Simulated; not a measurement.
# H_i (bond centre, by O) in TiAl2O5 (Cmcm), charge +1, part 2 of 2

How does the lattice of TiAl2O5 (Cmcm) respond to H_i (bond centre, by O) at charge +1, and which states lie at the filling edge? The model is a cell of 96 host atoms with 1 H put in.

Plane-wave PAW DFT, LDA; relaxation and single points of a defect supercell at fixed charge in a uniform background.

So far: The structure; Relaxation, LDA.

### 3. Single point on the relaxed structure

Level of this step: plane-wave PAW DFT, LDA; single point of a charged defect supercell on the structure relaxed with LDA.

This run also reports how far each state near the gap is spread.

Contents of qp1.point/input.yaml:

```yaml
crystal:
  checkpoint: "../qp1.relax_smeared.run"
  host: checkpoint
total_charge: 1
basis:
  ecutwfc: 420
  xc_grid: 2
hamiltonian:
  xc: lda
kpoints:
  mp_grid: { grid: [1, 1, 1] }
scf:
  occupations: { method: fermi_dirac, width: 0.01 }
  max_iter: 80
output:
  forces: true
  eigenvalues: true
  charged_corrections:
    epsilon: [4.04, 4.01, 4.42]
    static_epsilon: [10.47, 9.5, 23.16]
    defect_position: [0.471343, 0.664029, 0.438969]
  eigenstates: { localisation: true }
  populations: true
  band_densities: [{ bands: [v1, v1] }, { bands: [c1, c1] }]
  write_density: true
  write_potential: true
  volumetric_format: npy
  elf: true
checkpoint:
  write: "../qp1.point.run"
  compress: false
  write_wavefunctions: false
  write_every: 100000
```

Started as:

```sh
> dft run input.yaml --threads 4 --pin off --max-ram 7536MiB --backend cpu --events-out ev --progress --plain --runs-dir out
```

Numbers of over 12 decimals in the logs are rounded to 6 here.

Log:

```text
[...]
crystal.checkpoint: the structure is that of <dir>, a `relax` run, at its step 18: its result, under lda at a charge of 1 e; 97 atoms read, 0 with a starting moment; no density is read with it (checkpoint.read); crystal.structure_sha256 for this input is
[...]
Crystal: 97 atoms, lattice volume = 948.387 Å³
Basis set: ecut = 420 eV, 18519 PW (Γ), exchange–correlation on 144×144×128 points (8 copies of the dense FFT grid, shifted against one another)
Bands: 385, of which v1, the nominal top of the filled ones, is band 288 counted from 1 (287 counted from 0)
Symmetry: 1 space group operations
[...]
k-points: 1
[...]
SCF iter   1: F=—  HF=-75204.065463 eV  |F-HF|=—  |Δ(HF+E_count)|=         —  Δρ=1.72e-2  dr2=2.88e0  ethr=1.77e-3  ⟨swp⟩=6.0  Hψ=1633  notcnv=0  defer=19
[...]
SCF iter  11: F=-75203.464750 eV  HF=-75203.464750 eV  |F-HF|=1.45e-8  |Δ(HF+E_count)|=   6.10e-9  Δρ=1.70e-6  dr2=2.72e-8  ethr=1.74e-11  ⟨swp⟩=17.0  Hψ=2987  notcnv=0
SCF 1 converged in 11 iterations: F = -75203.464750 eV  dr2 = 2.72e-8
[...]
SCF converged after 11 iterations
Free energy (F): -75203.464750 eV
[...]
Internal energy: -75203.464750 eV  (E = F + TS)
E sigma→0 (E₀):  -75203.464750 eV
Fermi energy:    8.492266 eV
[...]
--- Forces (eV/Å), atoms counted from 1 ---
  atom   1  Ti     0.00202010     0.00081611     0.00016456
  atom   2  Ti     0.00200746    -0.00051894     0.00030730
  [... 44 atoms left out ...]
  atom  47  O     -0.00254552    -0.00029027    -0.00058276
  [... 1 atom left out ...]
  atom  49  Ti     0.00139238     0.00017617    -0.00050040
  [... 3 atoms left out ...]
  atom  53  Al     0.00027302     0.00119250    -0.00078828
  atom  54  Al     0.00201402    -0.00210215    -0.00004797
  [... 2 atoms left out ...]
  atom  57  O     -0.00102401     0.00068409     0.00073152
  atom  58  O     -0.00092732    -0.00361274     0.00003827
  [... 2 atoms left out ...]
  atom  61  O     -0.00471702    -0.00027853    -0.00145557
  [... 2 atoms left out ...]
  atom  64  O     -0.00038744     0.00090124     0.00107629
  [... 25 atoms left out ...]
  atom  90  O     -0.00135606     0.00030848     0.00150716
  [... 6 atoms left out ...]
  atom  97  H     -0.00028864     0.00270926    -0.00033156
  max |Σ_I F_I| component: 3.28e-5 eV/Å
[...]
F Makov-Payne    = n/a  (the rows are of the electrons' constant alone; dft place-levels tells what screens the charge)
[...]
--- Band table (eV) ---
[...]
--- Löwdin populations: 97 sites ---
  site symbol       q [e]
     0     Ti     10.5984
     1     Ti     10.5931
  [... 44 atoms left out ...]
    46      O      6.6752
  [... 1 atom left out ...]
    48     Ti     10.6049
  [... 3 atoms left out ...]
    52     Al      1.7512
    53     Al      1.7896
  [... 2 atoms left out ...]
    56      O      6.7823
    57      O      6.6915
  [... 2 atoms left out ...]
    60      O      6.6414
  [... 2 atoms left out ...]
    63      O      6.6534
  [... 25 atoms left out ...]
    89      O      6.7911
  [... 6 atoms left out ...]
    96      H      0.5932
  spilling = 0.006207 (of n_electrons = 576.000000)
--- Band densities, each state counted as filled ---
  window                                       electrons  max residual (eV)  cut levels
  bands: [v1, v1]                               2.000000            6.6e-10           0
  bands: [c1, c1]                               2.000000             1.2e-4           0
```

Wall time 8 s (4 threads of Intel Xeon 6975P-C (Granite Rapids), shared host); peak memory 1.5 GiB; 28 s of CPU time.

States next to the filling edge at the first k-point, on the run's own zero (eigenstates.tsv). The participation number counts the atoms that a state is spread over, of 97; bands count from 0.

```csv
spin,band,energy (eV),occupation,participation,largest share on,share
both,282,6.574,2.00,32.5,O71,0.06
both,283,6.625,2.00,43.8,O55,0.05
both,284,6.678,2.00,40.3,O60,0.05
both,285,6.690,2.00,45.9,O76,0.04
both,286,6.715,2.00,45.6,O75,0.04
both,287,6.980,2.00,50.1,O92,0.04
both,288,10.005,0.00,18.8,Ti33,0.08
both,289,10.237,0.00,17.4,Ti33,0.12
both,290,10.293,0.00,4.0,Ti49,0.48
both,291,10.298,0.00,10.9,Ti34,0.18
both,292,10.306,0.00,9.7,Ti49,0.23
```

Under LDA at the zone centre alone, the highest filled state is spread over 50 of 97 atoms, and the lowest empty one, 3.02 eV above it, is spread over 19 of 97 atoms.

Valence electrons by atom (Löwdin), nearest atoms first, with the excess over far atoms of the same element, which can also hold differences between inequivalent host sites (the log counts sites from 0):

```csv
atom,distance from the centre (Å),electrons,excess
O58,0.94,6.691,-0.014
Al54,1.01,1.790,0.006
H97,1.54,0.593,-
O57,1.95,6.782,0.077
O61,2.11,6.641,-0.064
O47,2.21,6.675,-0.030
O64,2.23,6.653,-0.052
Al53,2.49,1.751,-0.032
```

Smooth density of the highest filled band in the ac plane at fractional y = 0.664, through the centre, with atoms of Ti and Al and O within 0.45 Å of it.

Ten steps, logarithmic in the rise over the least value, from '0' (0.000 Å⁻³) to '9' (0.059 Å⁻³), each cell a mean:
```
233210000012210010012332001100
011000110000000011000110001110
000000000000000000000000000000
000000000000000000000000000000
000000110000000011100000001100
000000110000000011000000002200
000000110000000011100000002200
000000000000000000000000000000
000000000000000000000000000000
000000000000000000000000001100
111100100000000011001221011110
354310000000000000013553101101
588410000012200000025885100001
477310000003200000014773100001
122000000025520000000221000000
011000000013310011000110001100
000000110001100011000000001100
000000000000000000000000000000
000000110000000011000000001100
000000110000000011000110001100
021000000002210000001221000000
255210000014410000003552100000
599520000158741000026995200002
477420000146531000025774100001
```
Columns run along a (10.7 Å), rows up along c (9.5 Å). Atoms in or near the plane, at fractional coordinates: Ti at (0.23, 0.75), Al at (0.21, 0.06), Al at (0.21, 0.45), O at (0.06, 0.07), O at (0.06, 0.44), Ti at (0.56, 0.75), Al at (0.55, 0.06), Al at (0.56, 0.45), O at (0.40, 0.07), O at (0.38, 0.41), Ti at (0.90, 0.75), Al at (0.88, 0.06), Al at (0.88, 0.44), O at (0.73, 0.07) and more.

Smooth density of the lowest empty band in the ac plane at fractional y = 0.664, through the centre, with atoms of Ti and Al and O within 0.45 Å of it.

Ten steps, logarithmic in the rise over the least value, from '_' (0.00 × 1e-2 Å⁻³) to '@' (8.41 × 1e-2 Å⁻³), each cell a mean:
```
____________________________________________________________
____________________________________________________________
______..::::__..::::..____..::::..__::::..____..::::__..::::
::____::==**--++**==::____::++**====++==::____::==++--==++==
::____--**@@%%@@@@**::____--**@@@@%%%%++::____--**@@%%%%%%++
________::%%@@@@%%::________::%%@@@@##::________::%%@@@@##::
::____::++@@@@@@@@++::____::++@@@@@@@@++::____::++@@@@@@%%++
::____--**%%****##++::____--++##**##%%++::____--++##****##++
..____::--==::::----..____..----..--==--..____::--==::::==--
________....________________________....________....____....
____________________________________________________________
____________________________________________________________
..____..________________________________..__....____________
........________________________________........____________
____________________________________________________________
____________________________________________________________
____________________________________________________________
____________________________________________________________
____________________________________________________________
____________________________________________________________
____________________________________________________________
..__....____________........____________....__..____________
::........________..::..::::..________............________..
..________________....____....________________..____________
```
Columns run along a (10.7 Å), rows up along c (9.5 Å). Atoms in or near the plane, at fractional coordinates: Ti at (0.23, 0.75), Al at (0.21, 0.06), Al at (0.21, 0.45), O at (0.06, 0.07), O at (0.06, 0.44), Ti at (0.56, 0.75), Al at (0.55, 0.06), Al at (0.56, 0.45), O at (0.40, 0.07), O at (0.38, 0.41), Ti at (0.90, 0.75), Al at (0.88, 0.06), Al at (0.88, 0.44), O at (0.73, 0.07) and more.

ELF in the ac plane at fractional y = 0.664, through the centre, with atoms of Ti and Al and O within 0.45 Å of it. It is the smooth field of the valence electrons, not physical close to the nuclei.

Values, 13 rows by 16 columns, each cell a mean:
```
0.29 0.31 0.11 0.15 0.12 0.19 0.34 0.14 0.14 0.14 0.14 0.35 0.22 0.12 0.16 0.11
0.05 0.06 0.08 0.16 0.12 0.05 0.06 0.06 0.15 0.15 0.06 0.06 0.05 0.13 0.17 0.10
0.31 0.36 0.23 0.46 0.38 0.18 0.42 0.15 0.45 0.45 0.16 0.44 0.21 0.35 0.46 0.23
0.40 0.45 0.28 0.47 0.45 0.22 0.50 0.18 0.51 0.49 0.20 0.54 0.27 0.44 0.48 0.30
0.09 0.11 0.08 0.17 0.11 0.06 0.11 0.06 0.15 0.15 0.07 0.12 0.08 0.12 0.19 0.09
0.18 0.18 0.10 0.16 0.12 0.06 0.09 0.06 0.14 0.15 0.09 0.22 0.14 0.13 0.19 0.10
0.75 0.75 0.34 0.04 0.14 0.57 0.73 0.46 0.07 0.05 0.52 0.76 0.71 0.20 0.03 0.36
0.77 0.76 0.48 0.04 0.28 0.79 0.65 0.76 0.12 0.06 0.67 0.73 0.79 0.30 0.03 0.50
0.44 0.44 0.22 0.53 0.29 0.45 0.68 0.32 0.39 0.46 0.23 0.49 0.35 0.28 0.51 0.23
0.05 0.05 0.41 0.79 0.59 0.10 0.08 0.17 0.72 0.75 0.25 0.04 0.09 0.61 0.80 0.45
0.30 0.32 0.22 0.61 0.37 0.24 0.39 0.19 0.50 0.53 0.19 0.37 0.23 0.36 0.63 0.25
0.77 0.76 0.47 0.08 0.23 0.75 0.74 0.68 0.11 0.10 0.63 0.75 0.75 0.26 0.08 0.42
0.78 0.77 0.47 0.02 0.20 0.76 0.75 0.68 0.06 0.05 0.65 0.75 0.77 0.24 0.02 0.42
```
Columns run along a (10.7 Å), rows up along c (9.5 Å). Atoms in or near the plane, at fractional coordinates: Ti at (0.23, 0.75), Al at (0.21, 0.06), Al at (0.21, 0.45), O at (0.06, 0.07), O at (0.06, 0.44), Ti at (0.56, 0.75), Al at (0.55, 0.06), Al at (0.56, 0.45), O at (0.40, 0.07), O at (0.38, 0.41), Ti at (0.90, 0.75), Al at (0.88, 0.06), Al at (0.88, 0.44), O at (0.73, 0.07) and more.

From the caveats of place-levels on the LDA run of this state at the zone centre alone, each cut to its opening words:

- charge +1: it parts from the run at its places by a charge that spreads by about 4.6 Å along one vector (1.7 Å or more is wide), by its potential at epsilon [4.04, 4.01, [...]
- charge +1: its only k-point is the zone centre, where a defect's energies can be off by tenths of an eV or more
- charge +1: its displacements don't fall off away from the defect: farther atoms stand 0.03 Å off the host's places

### 4. Results

| Property | Result |
| --- | --- |
| charge | +1 |
| total moment | none, the run has no spin polarisation |
| energy gained in the first finished relaxation of this state as set up | 15.17 eV, from the start as set up |
| largest displacement from the places given at the start | 1.54 Å |
| neighbours of H97 | O 1.00, O 2.01, O 2.02, Al 2.18, Al 2.18, O 2.75, O 2.75, Ti 2.77 Å |
| highest filled state at the first k-point | spread over 50 of 97 atoms |
| lowest empty state at the first k-point | 3.02 eV above it, spread over 19 of 97 atoms |

What this shows: At charge +1 the cell relaxes by 15.17 eV from its start (a figure that depends in part on that start) in its first finished relaxation; after the last one (LDA) atoms stand up to 1.54 Å from the places given at the start; at the first k-point the highest filled state is spread over 50 of 97 atoms and the lowest empty one lies 3.02 eV above it. place-levels (LDA) holds charge +1 at 0 μB. The energy fell by 15.173 eV from the randomly displaced start; against the sites as typed, H97 ends farthest off, by 1.54 Å, once the mean shift is taken out. H97 ends 1.54 Å from where it was put, so the defect's name tells the start alone. Against a neutral run at the same places, place-levels reads the difference in charge as wide (4.61 Å where it is widest against the cell, wide from 1.65 Å); the carrier so read can be that of either run. Keep in mind: sampling at the zone centre alone can move energies of charged and open-shell states by tenths of an eV or more in cells of this size; LDA makes the gap too small and tends to spread out bound carriers.

[Logs are printed without paths, hosts, clocks, repeated set-up lines and the standing remarks that a program may print on its own settings, such as how far it seeks lower states.]

[Hosts, paths, dates, database ids (printed as entryN), source tags and the programs' standing remarks are cut or masked in the printed files.]

[A defect's name tells the site on which it was built; relaxed atoms can leave that site.]

[For some hosts the program warned that the k-mesh of the response run may be too coarse for force constants and the static dielectric constant; such warnings are not shown here.]
